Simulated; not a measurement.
The system is GdRuC2, space group Cmcm.

```cif
data_structure
_symmetry_space_group_name_H-M 'P 1'
_symmetry_Int_Tables_number 1
_cell_length_a 10.2766
_cell_length_b 4.3673
_cell_length_c 5.1995
_cell_angle_alpha 90.000
_cell_angle_beta 90.000
_cell_angle_gamma 64.851
_cell_volume 211.24
loop_
_atom_site_label
_atom_site_type_symbol
_atom_site_fract_x
_atom_site_fract_y
_atom_site_fract_z
_atom_site_occupancy
Gd1 Gd 0.68297 0.81703 0.25000 1
Gd2 Gd 0.18297 0.81703 0.25000 1
Gd3 Gd 0.31703 0.18297 0.75000 1
Gd4 Gd 0.81703 0.18297 0.75000 1
Ru5 Ru 0.00000 0.50000 0.00000 1
Ru6 Ru 0.50000 0.50000 0.00000 1
Ru7 Ru 0.00000 0.50000 0.50000 1
Ru8 Ru 0.50000 0.50000 0.50000 1
C9 C 0.08501 0.75792 0.75000 1
C10 C 0.58501 0.75792 0.75000 1
C11 C 0.91499 0.92793 0.25000 1
C12 C 0.41499 0.92793 0.25000 1
C13 C 0.91499 0.24208 0.25000 1
C14 C 0.41499 0.24208 0.25000 1
C15 C 0.08501 0.07207 0.75000 1
C16 C 0.58501 0.07207 0.75000 1
```

Computed with an electronic-structure code: PBEsol with U = 6 eV on Gd f; plane-wave spin-polarised DFT, collinear, default PAW files, self-consistent single point. Run with cutoff 420 eV, 5×10×8 k-mesh, Fermi-Dirac occupations, smearing width 0.05 eV, search for lower states off, initial order antiferro q=(1/2,1/2,0) +--+, supercell matrix ([2, 0, 0], [1, 1, 0], [0, 0, 1]), start orbitals atoms, PAW set soft 2, starting moments on Gd, summing to 0 μB. Functional: PBEsol with U = 6 eV on Gd f. The cell is a computed entry of a database, at its computed volume; whether it is the phase that this substance takes at low temperature was not checked, so the results belong to this structure alone. The program's own search for lower states was off in the run that this rests on. The 4f shell is half filled, so it carries no orbital moment to first order.

Give the site moment at this level of theory.

By Hund's rule a half-filled 4f shell holds seven parallel spins, so Gd carries about 7 μB. Opposed moments of equal size cancel, so the cell has no net moment. Symmetry leaves 3 kinds of site among the 16 atoms, and equivalent atoms carry values of equal size. Of the site moment by atom, the largest in size is 6.96 μB, on Gd1.

Site moment by atom:

```tsv
atom	site moment (μB)
Gd1	6.96
Gd2	-6.96
Gd3	-6.96
Gd4	6.96
Ru5	0.00
Ru6	0.00
Ru7	0.00
Ru8	0.00
C9	0.01
C10	-0.01
C11	-0.01
C12	0.01
C13	-0.01
C14	0.01
C15	0.01
C16	-0.01
```

Run time: 43 s on 4 threads of Intel Xeon at 2.60GHz (Ice Lake), shared host (SCF, PBEsol+U, spin-polarised, GdRuC2, 16 atoms, k-mesh 5×10×8, cutoff 420 eV).

[Logs and program files are shortened in this print: banners, set-up blocks, solver, clock and traceback lines can be left out without a mark of their own.]

[Logs are printed without paths, hosts, clocks, repeated set-up lines and the standing remarks that a program may print on its own settings, such as how far it seeks lower states.]

[Hosts, paths, dates, database ids (printed as entryN), source tags and the programs' standing remarks are cut or masked in the printed files.]

[Where a cell is said to come from a database of computed structures, the database is the Materials Project.]
